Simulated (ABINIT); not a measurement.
SiC (Moissanite), treated twice.

```xyz
12
Lattice="3.0810 0.0000 0.0000 -1.5405 2.6682 0.0000 0.0000 0.0000 15.1248" Properties=species:S:1:pos:R:3 pbc="T T T"
Si    0.0000    0.0000    0.0000
Si    0.0000    0.0000    7.5624
Si    0.0000    1.7788    2.5168
Si    1.5405    0.8894   10.0792
Si    1.5405    0.8894    5.0350
Si    0.0000    1.7788   12.5974
C     0.0000    1.7788    0.6231
C     1.5405    0.8894    8.1855
C     1.5405    0.8894    3.1460
C     0.0000    1.7788   10.7084
C     0.0000    0.0000    5.6658
C     0.0000    0.0000   13.2282
```

The cell and positions come from the Crystallography Open Database and are kept as given unless a step says otherwise.

The first (ABINIT, G0W0 on PBE, norm-conserving files, 3×3×1 mesh, 235 bands, screening to 155.1 eV, Godby-Needs plasmon pole) moved the gap on the mesh from 2.81 eV to 3.47 eV.

What gap does the second give (ABINIT, evGW0 on PBE, norm-conserving files, 3×3×1 mesh, 235 bands, screening to 155.1 eV, Godby-Needs plasmon pole, carried to self-consistency)?

3.54 eV, that is +0.07 eV from the first. Updating the levels in G widens the gap a little.

A denser mesh or path gives a starting gap of 2.01 eV: the GW mesh misses a band edge, so its gaps are not the fundamental one.

The 3×3×1 mesh is coarse for this cell, which bears on the long-range parts of exchange and screening.

Wall times in the study that this comes from, which may hold more runs than are used here (ABINIT, PBE, SiC, 12 atoms, cutoff 37 Ha), on shared hosts:

| run | k-mesh | bands | screening cutoff | frequencies | hardware | runs | wall time |
| --- | --- | --- | --- | --- | --- | --- | --- |
| SCF | 6×6×2 | – | – | – | 8 MPI ranks of Arm Neoverse V1 | 1 | 31 s |
| states at fixed density | 3×3×1 | 257 | – | – | 3 MPI ranks × 2 threads of Arm Neoverse V1 | 1 | 82 s |
| screening | 3×3×1 | 235 | 5.7 Ha | plasmon pole | 8 MPI ranks of Arm Neoverse V1 | 1 | 40 s |
| G0W0 self-energy | 3×3×1 | 235 | 5.7 Ha | plasmon pole | 8 MPI ranks of Arm Neoverse V1 | 1 | 21 s |
| evGW0 self-energy, one cycle | 3×3×1 | 235 | 5.7 Ha | plasmon pole | 8 MPI ranks of Arm Neoverse V1 | 3 | 3.5 to 3.6 min each |

Each time is that of one step. Some steps read the files of earlier runs, which need not all be listed here.

[Paths, hosts, dates, memory and timing lines, banners, echoed tables and standing remarks are left out of the program output.]

[Logs are printed without paths, hosts, clocks, repeated set-up lines and the standing remarks that a program may print on its own settings, such as how far it seeks lower states.]

[Runs of the session that timed out or met a known fault of the program may be left out.]

[Hosts, paths, dates, database ids (printed as entryN), source tags and the programs' standing remarks are cut or masked in the printed files.]

[G0W0 gaps are taken among the corrected bands and points alone; a level outside them can change the order at an edge.]

[Where the unnamed code stands beside ABINIT at settings called matched, ABINIT's density can come from a denser mesh and the files from another edition; pairs whose starting gaps differed by over 0.03 eV were left out, so agreement reads better than it is.]
